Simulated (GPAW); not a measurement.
# NaScSe2 (R-3m): the Se K absorption edge

Aim: the near-edge shape at the Se K edge of NaScSe2 (R-3m), and what the core hole does to it.

Main program and level: GPAW 26.7.0; X-ray absorption from dipole matrix elements to empty bands, plane-wave PAW PBE.

## (1) Set-up

It takes space group R-3m (No. 166, trigonal). The conventional cell has a = 3.919 Å, b = 3.919 Å, c = 20.708 Å, α = 90.00°, β = 90.00°, γ = 120.00°. Nearest to Se lie 3 Sc at 2.72 Å and 3 Na at 2.98 Å. Nearest to Sc lie 6 Se at 2.72 Å. Nearest to Na lie 6 Se at 2.98 Å. Farther neighbours and most contacts between anions are not listed.

Structure file:

```cif
data_structure
_symmetry_space_group_name_H-M 'R-3m:H'
_symmetry_Int_Tables_number 166
_cell_length_a 3.9191
_cell_length_b 3.9191
_cell_length_c 20.7080
_cell_angle_alpha 90.000
_cell_angle_beta 90.000
_cell_angle_gamma 120.000
_cell_volume 275.45
loop_
_atom_site_label
_atom_site_type_symbol
_atom_site_symmetry_multiplicity
_atom_site_Wyckoff_symbol
_atom_site_fract_x
_atom_site_fract_y
_atom_site_fract_z
_atom_site_occupancy
Se1 Se 6 c 0.66667 0.33333 0.09375 1
Sc1 Sc 3 b 0.33333 0.66667 0.16667 1
Na1 Na 3 a 0.00000 0.00000 0.00000 1
```

## (2) The field without a hole

The ground state comes first: it tells whether the system has a gap, which decides how the excited electron is treated.

scf.py reads:

```python
import numpy as np
from ase import Atoms
from ase.parallel import parprint, paropen
from gpaw import GPAW, PW, FermiDirac, Mixer, MixerDif, setup_paths
from gpaw.test import gen
setup_paths.insert(0, '.')
gen('Se', name='nch1s', xcname='PBE', corehole=(1, 0, 0), write_xml=True)
from gpaw.mpi import world
world.barrier()

atoms = Atoms('Se2ScNa',
    cell=[[1.95954997, 1.1313467, 6.90267],
     [-1.95954997, 1.1313467, 6.90267],
     [0, -2.2626934, 6.90267]],
    scaled_positions=[[0.76042, 0.76042, 0.76042],
     [0.23958, 0.23958, 0.23958],
     [0.5, 0.5, 0.5],
     [0, 0, 0]],
    pbc=True)
atoms.calc = calc = GPAW(legacy_gpaw=True, mode=PW(500, force_complex_dtype=True), xc='PBE', setups={0: 'nch1s'},
    kpts={'size': (7, 7, 7), 'gamma': True}, occupations=FermiDirac(0.05),
    charge=0, mixer=Mixer(0.1, 5, 50), maxiter=150,
    convergence={'density': 0.0001, 'eigenstates': 1e-6}, txt='scf.txt')
energy = atoms.get_potential_energy() + calc.get_reference_energy()
ef = calc.get_fermi_level()
out = dict(energy=energy, fermi=ef, forces=atoms.get_forces().tolist())
parprint(f'all-electron energy {energy:.4f} eV, Fermi level {ef:.4f} eV')
ev = np.array([[calc.get_eigenvalues(k, s) for k in range(len(calc.get_ibz_k_points()))] for s in range(calc.get_number_of_spins())])
out['homo'], out['lumo'], out['counts'] = ev[ev < ef].max(), ev[ev > ef].min(), sorted(set((ev < ef).sum((0, 2)).tolist()))
out['filled'] = (ev[:, 0] < ef).sum(1).tolist()
import json
with paropen('out.json', 'w') as f:
    json.dump(out, f)
```

Run with:

```console
OMP_NUM_THREADS=1 mpirun -n 4 gpaw python scf.py
```

Numbers of over 12 decimals in the logs are rounded to 6 here.

Output:

```text
Input parameters:
  convergence: {density: 0.0001,
                eigenstates: 1e-06}
  kpts: {gamma: True,
         size: (7, 7, 7)}
  maxiter: 150
  mixer: {backend: pulay,
          beta: 0.1,
          method: separate,
          nmaxold: 5,
          weight: 50}
  mode: {ecut: 500.0,
         force_complex_dtype: True,
         name: pw}
  occupations: {fixmagmom: False,
                name: fermi-dirac,
                width: 0.05}
  setups: {0: nch1s}
  xc: PBE

Initialize ...

[... PAW data sets ...]

Reference energy: -157414.558725  # eV

Spin-paired calculation

[... convergence settings ...]
Symmetries present (total): 2
  [... symmetry matrices ...]

343 k-points: 7 x 7 x 7 Monkhorst-Pack grid
100 k-points in the irreducible part of the Brillouin zone
       k-points in crystal coordinates                weights
   0:     0.00000000    0.00000000    0.00000000          1/343
   1:     0.00000000    0.00000000    0.14285714          2/343
   2:     0.00000000    0.00000000    0.28571429          2/343
   3:     0.00000000    0.00000000    0.42857143          2/343
   4:     0.14285714   -0.14285714    0.00000000          2/343
   5:     0.14285714   -0.14285714    0.14285714          4/343
   6:     0.14285714   -0.14285714    0.28571429          4/343
   7:     0.14285714   -0.14285714    0.42857143          4/343
   8:     0.14285714    0.00000000   -0.42857143          4/343
   9:     0.14285714    0.00000000   -0.28571429          4/343
          ...
  99:     0.42857143    0.42857143    0.42857143          2/343

Wave functions: Plane wave expansion
  Cutoff energy: 500.000 eV
  Number of coefficients (min, max): 2314, 2347
  Pulay-stress correction: 0.000000 eV/Ang^3 (de/decut=0.000000)
  Using FFTW library
  Wavefunction extrapolation:
    Improved wavefunction reuse through dual PAW basis

Occupation numbers: Fermi-Dirac:
  width: 0.0500  # eV

Eigensolver
   Davidson(niter=2)

Densities:
  Coarse grid: 40*40*40 grid
  Fine grid: 80*80*80 grid
  Total Charge: 0.000000

Density mixing:
  Method: separate
  Backend: pulay
  Linear mixing parameter: 0.1
  old densities: 5
  Width of damping distribution: 1.1
  Damping of long wavelength oscillations: 50

[... Hamiltonian set-up ...]
Number of atoms: 4
Number of atomic orbitals: 28
Number of bands in calculation: 22
Number of valence electrons: 30
Bands to converge: occupied

... initialized

Initializing position-dependent things.

Density initialized from atomic densities
Creating initial wave functions:
  22 bands from LCAO basis set

       Se

       Sc

       Se

       Na

Atomic positions and initial magnetic moments

Positions:
   0 Se    -0.000000    0.000000   15.746785    ( 0.0000,  0.0000,  0.0000)
   1 Se    -0.000000   -0.000000    4.961225    ( 0.0000,  0.0000,  0.0000)
   2 Sc     0.000000    0.000000   10.354005    ( 0.0000,  0.0000,  0.0000)
   3 Na     0.000000    0.000000    0.000000    ( 0.0000,  0.0000,  0.0000)

Unit cell:
           periodic     x           y           z      points  spacing
  1. axis:    yes    1.959550    1.131347    6.902670    40     0.0837
  2. axis:    yes   -1.959550    1.131347    6.902670    40     0.0837
  3. axis:    yes    0.000000   -2.262693    6.902670    40     0.0837

  Lengths:   7.264065   7.264065   7.264065
  Angles:   31.299905  31.299905  31.299905

Effective grid spacing dv^(1/3) = 0.1128

iter:   1   -19.683287
iter:   2   -19.523402   -0.95  -1.20
iter:   3   -19.317069   -1.05  -1.28
iter:   4   -19.317710   -1.84  -1.53
iter:   5   -19.342044   -1.85  -1.58
iter:   6   -19.341666   -2.25  -1.91
iter:   7   -19.337075c  -2.91  -2.29
iter:   8   -19.337206c  -3.72  -2.86
iter:   9   -19.337096c  -4.44  -2.95
iter:  10   -19.337019c  -4.37  -3.16
iter:  11   -19.336985c  -5.30  -3.45
iter:  12   -19.336985c  -6.06c -3.82
iter:  13   -19.336988c  -6.34c -3.83
iter:  14   -19.336988c  -6.52c -4.14c

Converged after 14 iterations.

Dipole moment: (0.000000, 0.000000, 0.000000) |e|*Ang

Energy contributions relative to reference atoms: (reference = -157414.558725)

Kinetic:        +24.574555
Potential:      -25.152106
External:        +0.000000
XC:             -18.809372
Entropy (-ST):   -0.000000
Local:           +0.049934
SIC:             +0.000000
--------------------------
Free energy:    -19.336988
Extrapolated:   -19.336988

Showing only first 2 kpts
 Kpt  Band  Eigenvalues  Occupancy
  0    13      4.24682    1.99999
  0    14      4.24683    1.99999
  0    15      6.18286    0.00000
  0    16      6.18292    0.00000

  1    13      3.88094    2.00000
  1    14      3.88781    2.00000
  1    15      6.16512    0.00000
  1    16      6.52369    0.00000

Fermi level: 4.88553

Gap: 1.300 eV
Transition (v -> c):
  (s=0, k=0, n=14, [0.00, 0.00, 0.00]) -> (s=0, k=95, n=15, [0.43, 0.43, -0.14])
Direct/indirect transitions are different
Direct gap: 1.936 eV
Transition at: (s=0, k=0, n=14, [0.00, 0.00, 0.00])

Forces in eV/Ang:
  0 Se    0.00000    0.00006   -0.04324
  1 Se    0.00000   -0.00006    0.04324
  2 Sc    0.00000    0.00000    0.00000
  3 Na    0.00000    0.00000   -0.00000
Scalar-relativistic atomic PBE calculation for Se (Selenium, Z=34)
Core hole in 1s state (1s occupation: 2.0)
600 radial gridpoints.
|------------------------------------------------|
|------------------------------------------------|
[... the atom generator's iteration count ...]

Energy contributions:
-------------------------
Kinetic:    +2477.789467
XC:           -87.790224
Potential:  -4819.259293
-------------------------
Total:      -2429.260050

state      eigenvalue         ekin         rmax
-----------------------------------------------
1s^2.0 :  -459.242753   587.200225        0.029
2s^2.0 :   -59.035804   114.329805        0.165
2p^6.0 :   -51.951958   111.151680        0.132
3s^2.0 :    -7.842399    26.895981        0.502
3p^6.0 :    -5.622421    24.303443        0.500
3d^10.0:    -1.952373    19.200755        0.453
4s^2.0 :    -0.634914     3.625453        1.511
4p^4.0 :    -0.239319     2.237064        1.809
-----------------------------------------------
(units: Bohr and Hartree)

Generating PAW setup
Kinetic energy of the core from tauc = 2492.234147824937
Cutoffs:
rc(s)=1.600
rc(p)=1.900
rc(d)=1.600
rc(vbar)=1.440
rc(comp)=1.600
rc(nct)=1.900

Kinetic energy of the core states: 2461.590304
Charge: 0.0
Core electrons: 28.0
Valence electrons: 6.0
Pseudo-core charge: 1.078259
Shape function alpha=3.906
Pseudo-electron charge 7.368440
state    eigenvalue         norm
--------------------------------
4s(2) :    -0.634914     1.091049
*s    :     0.365086
4p(4) :    -0.239319     1.027021
*p    :     0.760681
*d    :     0.000000
--------------------------------

Diagonalizing with gridspacing h=0.050

state   all-electron     PAW
-------------------------------
4s:      -0.634914    -0.635422
4p:      -0.239319    -0.239692
*d:                    0.039336
*f:                    0.072876
-------------------------------
all-electron energy -157433.8957 eV, Fermi level 4.8855 eV
```

Elapsed: 48 s, on 4 MPI ranks of Intel Xeon Platinum 8488C (Sapphire Rapids), shared host; peak memory 0.31 GiB.

The mesh shows a gap of 1.30 eV, so the hole is first treated in a charged cell, without the excited electron.

## (3) Spectrum without a core hole, Se atom 1

This cheap baseline ignores the attraction of the hole: it shows the absorber's empty states as they are in the ground state. The data set with a hole of occupation 0 only carries the core orbital.

The absorber has 3 Sc at 2.72 Å and 3 Na at 2.98 Å (distorted octahedral, site symmetry 3m).

xas.py reads:

```python
import numpy as np
from ase import Atoms
from ase.parallel import parprint, paropen
from gpaw import GPAW, PW, FermiDirac, Mixer, MixerDif, setup_paths
from gpaw.test import gen
setup_paths.insert(0, '.')
gen('Se', name='nch1s', xcname='PBE', corehole=(1, 0, 0), write_xml=True)
from gpaw.mpi import world
world.barrier()

atoms = Atoms('Se2ScNa',
    cell=[[1.95954997, 1.1313467, 6.90267],
     [-1.95954997, 1.1313467, 6.90267],
     [0, -2.2626934, 6.90267]],
    scaled_positions=[[0.76042, 0.76042, 0.76042],
     [0.23958, 0.23958, 0.23958],
     [0.5, 0.5, 0.5],
     [0, 0, 0]],
    pbc=True)
atoms.calc = calc = GPAW(legacy_gpaw=True, mode=PW(500, force_complex_dtype=True), xc='PBE', setups={0: 'nch1s'},
    kpts={'size': (7, 7, 7), 'gamma': True}, occupations=FermiDirac(0.02),
    charge=0, mixer=Mixer(0.1, 5, 50), maxiter=150,
    convergence={'density': 0.0001, 'eigenstates': 1e-6}, txt='scf.txt')
energy = atoms.get_potential_energy() + calc.get_reference_energy()
ef = calc.get_fermi_level()
out = dict(energy=energy, fermi=ef, forces=atoms.get_forces().tolist())
parprint(f'all-electron energy {energy:.4f} eV, Fermi level {ef:.4f} eV')
ev = np.array([[calc.get_eigenvalues(k, s) for k in range(len(calc.get_ibz_k_points()))] for s in range(calc.get_number_of_spins())])
out['homo'], out['lumo'], out['counts'] = ev[ev < ef].max(), ev[ev > ef].min(), sorted(set((ev < ef).sum((0, 2)).tolist()))
out['filled'] = (ev[:, 0] < ef).sum(1).tolist()

from ase.units import Ha
from gpaw.xas import dipole_matrix_elements
nb = int(calc.get_number_of_electrons() / 2) + 63
top, nb = nb, nb + 8 + nb // 12
nscf = calc.fixed_density(kpts={'size': (4, 4, 4), 'gamma': True}, nbands=nb,
    convergence={'bands': top, 'eigenstates': 5e-3}, maxiter=60, txt='nscf.txt')
cell = atoms.cell.array
ops = [cell.T @ U.T @ np.linalg.inv(cell.T) for U in nscf.wfs.kd.symmetry.op_scc]
filled = [15]  # bands filled in the ground state, by spin
E = np.arange(-25, 34, 0.1)
fwhm = np.interp(E, [4, 25], [2.33, 3.5])
Y, X, zero, highest = 0, 0, 1e9, 1e9
for spin in range(nscf.get_number_of_spins()):
    wfs = nscf.wfs
    mine = wfs.bd.get_slice()  # this rank's bands
    A = dipole_matrix_elements(wfs.setups[0])
    eps = np.zeros((wfs.kd.nibzkpts, nb))
    d = np.zeros((3, A.shape[1], wfs.kd.nibzkpts, nb), complex)
    for kpt in wfs.kpt_u:
        if kpt.s == spin and 0 in kpt.P_ani:
            eps[kpt.k, mine] = kpt.eps_n * Ha
            d[:, :, kpt.k, mine] = (kpt.weight * wfs.nspins / 2) ** 0.5 * np.inner(A, kpt.P_ani[0])
    world.sum(eps)
    world.sum(d)
    T = np.einsum('amkn,bmkn->abkn', d, d.conj()).real
    T = sum(np.einsum('ai,ijkn,bj->abkn', R, T, R) for R in ops) / len(ops)
    empty = np.ones_like(eps, bool) & (np.arange(nb) >= filled[spin])
    zero, highest = min(zero, eps[empty].min()), min(highest, eps[:, top - 1].min())
    lines = [(eps, T, empty)] if spin == 0 else lines + [(eps, T, empty)]
for eps, T, empty in lines:
    f = np.einsum('aakn->akn', T).reshape(3, -1)
    x = eps.ravel() - zero
    w = np.interp(x, E, fwhm) / 2.35482
    g = np.exp(-0.5 * ((E[:, None] - x) / w) ** 2) / (w * (2 * np.pi) ** 0.5)
    Y = Y + (f * empty.ravel()) @ g.T
    X = X + (f * ~empty.ravel()) @ g.T
out.update(E=E.round(2).tolist(), xas=Y.tolist(), xes=X.tolist(), zero=zero, valid=highest - zero, nk=len(eps), nb=nb)
for i in range(0, len(E), 10):
    parprint(f'{E[i]:7.2f}', *(f'{v:10.3e}' for v in Y[:, i]))
import json
with paropen('out.json', 'w') as f:
    json.dump(out, f)
```

Run with:

```console
OMP_NUM_THREADS=1 mpirun -n 4 gpaw python xas.py
```

Output:

```text
Input parameters:
  convergence: {density: 0.0001,
                eigenstates: 1e-06}
  kpts: {gamma: True,
         size: (7, 7, 7)}
  maxiter: 150
  mixer: {backend: pulay,
          beta: 0.1,
          method: separate,
          nmaxold: 5,
          weight: 50}
  mode: {ecut: 500.0,
         force_complex_dtype: True,
         name: pw}
  occupations: {fixmagmom: False,
                name: fermi-dirac,
[...]
*p    :     0.760681
*d    :     0.000000
--------------------------------

Diagonalizing with gridspacing h=0.050

state   all-electron     PAW
-------------------------------
4s:      -0.634914    -0.635422
4p:      -0.239319    -0.239692
*d:                    0.039336
*f:                    0.072876
-------------------------------
all-electron energy -157433.8957 eV, Fermi level 4.8296 eV
[...]
32.00  9.527e-08  9.527e-08  9.201e-08
  33.00  7.481e-08  7.481e-08  1.002e-07
[key lines of the parts left out:]
Converged after 14 iterations.
Dipole moment: (0.000000, 0.000000, 0.000000) |e|*Ang
Free energy:    -19.336988
Fermi level: 4.82958
```

It took 67 s on 4 MPI ranks; peak memory 0.38 GiB; 4.4 min of CPU time.

The Se K spectrum, Se atom 1, no core hole (energy from the lowest empty level; intensity scaled to a mean of 1 over the first 20 eV; polarised curves are means over the symmetry-equivalent atoms):

```tsv
E (eV)	isotropic	ε ⊥ c	ε ∥ c
-2.0	0.01	0.00	0.01
-1.5	0.02	0.01	0.04
-1.0	0.05	0.04	0.09
-0.5	0.12	0.10	0.17
0.0	0.23	0.20	0.29
0.5	0.38	0.36	0.41
1.0	0.55	0.56	0.52
1.5	0.71	0.76	0.61
2.0	0.84	0.92	0.67
2.5	0.89	0.97	0.73
3.0	0.87	0.90	0.79
3.5	0.80	0.76	0.88
4.0	0.77	0.65	1.00
4.5	0.80	0.63	1.13
5.0	0.89	0.72	1.24
5.5	1.04	0.91	1.30
6.0	1.22	1.18	1.31
6.5	1.42	1.48	1.29
7.0	1.58	1.73	1.28
7.5	1.66	1.84	1.30
8.0	1.63	1.79	1.32
8.5	1.51	1.61	1.31
9.0	1.34	1.39	1.25
9.5	1.18	1.18	1.17
10.0	1.06	1.04	1.10
10.5	1.02	1.00	1.08
11.0	1.04	1.02	1.08
11.5	1.09	1.09	1.10
12.0	1.15	1.17	1.11
12.5	1.18	1.21	1.11
13.0	1.17	1.21	1.10
13.5	1.14	1.16	1.10
14.0	1.08	1.07	1.11
14.5	1.00	0.94	1.11
15.0	0.91	0.81	1.11
15.5	0.83	0.70	1.08
16.0	0.76	0.61	1.05
16.5	0.71	0.57	1.00
17.0	0.69	0.56	0.96
17.5	0.71	0.60	0.92
18.0	0.75	0.69	0.88
18.5	0.83	0.82	0.86
19.0	0.93	0.97	0.85
19.5	1.04	1.14	0.85
20.0	1.14	1.28	0.87
20.5	1.21	1.37	0.91
21.0	1.24	1.38	0.95
21.5	1.20	1.32	0.97
22.0	1.12	1.20	0.97
22.5	1.01	1.04	0.94
23.0	0.89	0.88	0.90
23.5	0.79	0.75	0.87
24.0	0.71	0.65	0.84
24.5	0.67	0.59	0.84
25.0	0.66	0.57	0.86
25.5	0.68	0.58	0.89
26.0	0.72	0.62	0.92
26.5	0.78	0.70	0.94
27.0	0.87	0.82	0.96
27.5	0.97	0.98	0.96
28.0	1.09	1.15	0.96
28.5	1.20	1.33	0.95
29.0	1.29	1.47	0.94
29.5	1.34	1.55	0.93
30.0	1.34	1.55	0.93
30.5	1.29	1.48	0.93
31.0	1.21	1.34	0.94
31.5	1.11	1.19	0.96
32.0	1.02	1.03	1.00
```

Main maxima below 30 eV (height): 2.6 eV (0.89), 7.6 eV (1.66), 12.8 eV (1.18), 21.0 eV (1.24) and 29.8 eV (1.35). A K edge sees empty p states; the first features are Se p mixed into the empty d states of the Sc neighbours, and the broad ones above probably into the cations' higher empty bands.

The same matrix elements for filled bands give the Se K emission of Se atom 1 (ground-state approximation; energy from the lowest empty level, largest value 1):

```tsv
E (eV)	emission
-24.00	0.00
-23.25	0.00
-22.50	0.00
-21.75	0.00
-21.00	0.00
-20.25	0.00
-19.50	0.00
-18.75	0.00
-18.00	0.00
-17.25	0.00
-16.50	0.00
-15.75	0.00
-15.00	0.00
-14.25	0.00
-13.50	0.00
-12.75	0.00
-12.00	0.00
-11.25	0.00
-10.50	0.00
-9.75	0.00
-9.00	0.00
-8.25	0.00
-7.50	0.01
-6.75	0.04
-6.00	0.15
-5.25	0.37
-4.50	0.65
-3.75	0.91
-3.00	1.00
-2.25	0.82
-1.50	0.48
-0.75	0.20
0.00	0.06
0.75	0.01
1.50	0.00
2.25	0.00
3.00	0.00
```

Emission maxima: -3.2 eV (1.00).

## (4) Supercell without a hole, the energy reference

The photon energy needs a difference of total energies, so the cell and mesh of the coming hole run are first run without a hole.

Edit scf.py of step 2 so:

```diff
@@ -10,13 +10,21 @@
 
-atoms = Atoms('Se2ScNa',
-    cell=[[1.95954997, 1.1313467, 6.90267],
-     [-1.95954997, 1.1313467, 6.90267],
-     [0, -2.2626934, 6.90267]],
-    scaled_positions=[[0.76042, 0.76042, 0.76042],
-     [0.23958, 0.23958, 0.23958],
-     [0.5, 0.5, 0.5],
-     [0, 0, 0]],
+atoms = Atoms('Se6Sc3Na3',
+    cell=[[0, 6.7880802, 0],
+     [5.8786499, 3.3940401, 0],
+     [-1.95954997, -1.1313467, -6.90267]],
+    scaled_positions=[[0, 0.23958, 0.71874],
+     [0.33333333, 0.57291333, 0.71874],
+     [0.66666667, 0.90624667, 0.71874],
+     [0, 0.76042, 0.28126],
+     [0.33333333, 0.09375333, 0.28126],
+     [0.66666667, 0.42708667, 0.28126],
+     [0, 0.5, 0.5],
+     [0.33333333, 0.83333333, 0.5],
+     [0.66666667, 0.16666667, 0.5],
+     [0, 0, 0],
+     [0.33333333, 0.33333333, 0],
+     [0.66666667, 0.66666667, 0]],
     pbc=True)
 atoms.calc = calc = GPAW(legacy_gpaw=True, mode=PW(500, force_complex_dtype=True), xc='PBE', setups={0: 'nch1s'},
-    kpts={'size': (7, 7, 7), 'gamma': True}, occupations=FermiDirac(0.05),
+    kpts={'size': (3, 3, 2), 'gamma': True}, occupations=FermiDirac(0.02),
     charge=0, mixer=Mixer(0.1, 5, 50), maxiter=150,
```

Run with:

```console
OMP_NUM_THREADS=1 mpirun -n 4 gpaw python scf.py
```

Output:

```text
Input parameters:
  convergence: {density: 0.0001,
                eigenstates: 1e-06}
  kpts: {gamma: True,
         size: (3, 3, 2)}
  maxiter: 150
  mixer: {backend: pulay,
          beta: 0.1,
          method: separate,
          nmaxold: 5,
          weight: 50}
  mode: {ecut: 500.0,
         force_complex_dtype: True,
         name: pw}
  occupations: {fixmagmom: False,
                name: fermi-dirac,
[...]
4s(2) :    -0.634914     1.091049
*s    :     0.365086
4p(4) :    -0.239319     1.027021
*p    :     0.760681
*d    :     0.000000
--------------------------------

Diagonalizing with gridspacing h=0.050

state   all-electron     PAW
-------------------------------
4s:      -0.634914    -0.635422
4p:      -0.239319    -0.239692
*d:                    0.039336
*f:                    0.072876
-------------------------------
all-electron energy -472301.6791 eV, Fermi level 4.9051 eV
[key lines of the parts left out:]
Converged after 16 iterations.
Dipole moment: (-0.000000, -0.000000, -0.000000) |e|*Ang
Free energy:    -58.004635
Fermi level: 4.90513
```

Wall time 27 s (4 MPI ranks); peak memory 0.27 GiB.

Reference energy: -472301.679 eV with the cores included.

[end of part 1 of 3]

[Banner, clock and machine lines of the logs are left out without a mark of their own.]

[Logs are printed without paths, hosts, clocks, repeated set-up lines and the standing remarks that a program may print on its own settings, such as how far it seeks lower states.]

[Hosts, paths, dates, database ids (printed as entryN), source tags and the programs' standing remarks are cut or masked in the printed files.]

[Lists of maxima count a maximum above −3 eV only where it reaches 4 % of the highest in the window and stands out from its surroundings by 2 % of it (1.5 % where it reaches 55 %); shoulders and weaker maxima are passed over, and of the rest the first, up to two pre-edge ones and the few strongest are named.]
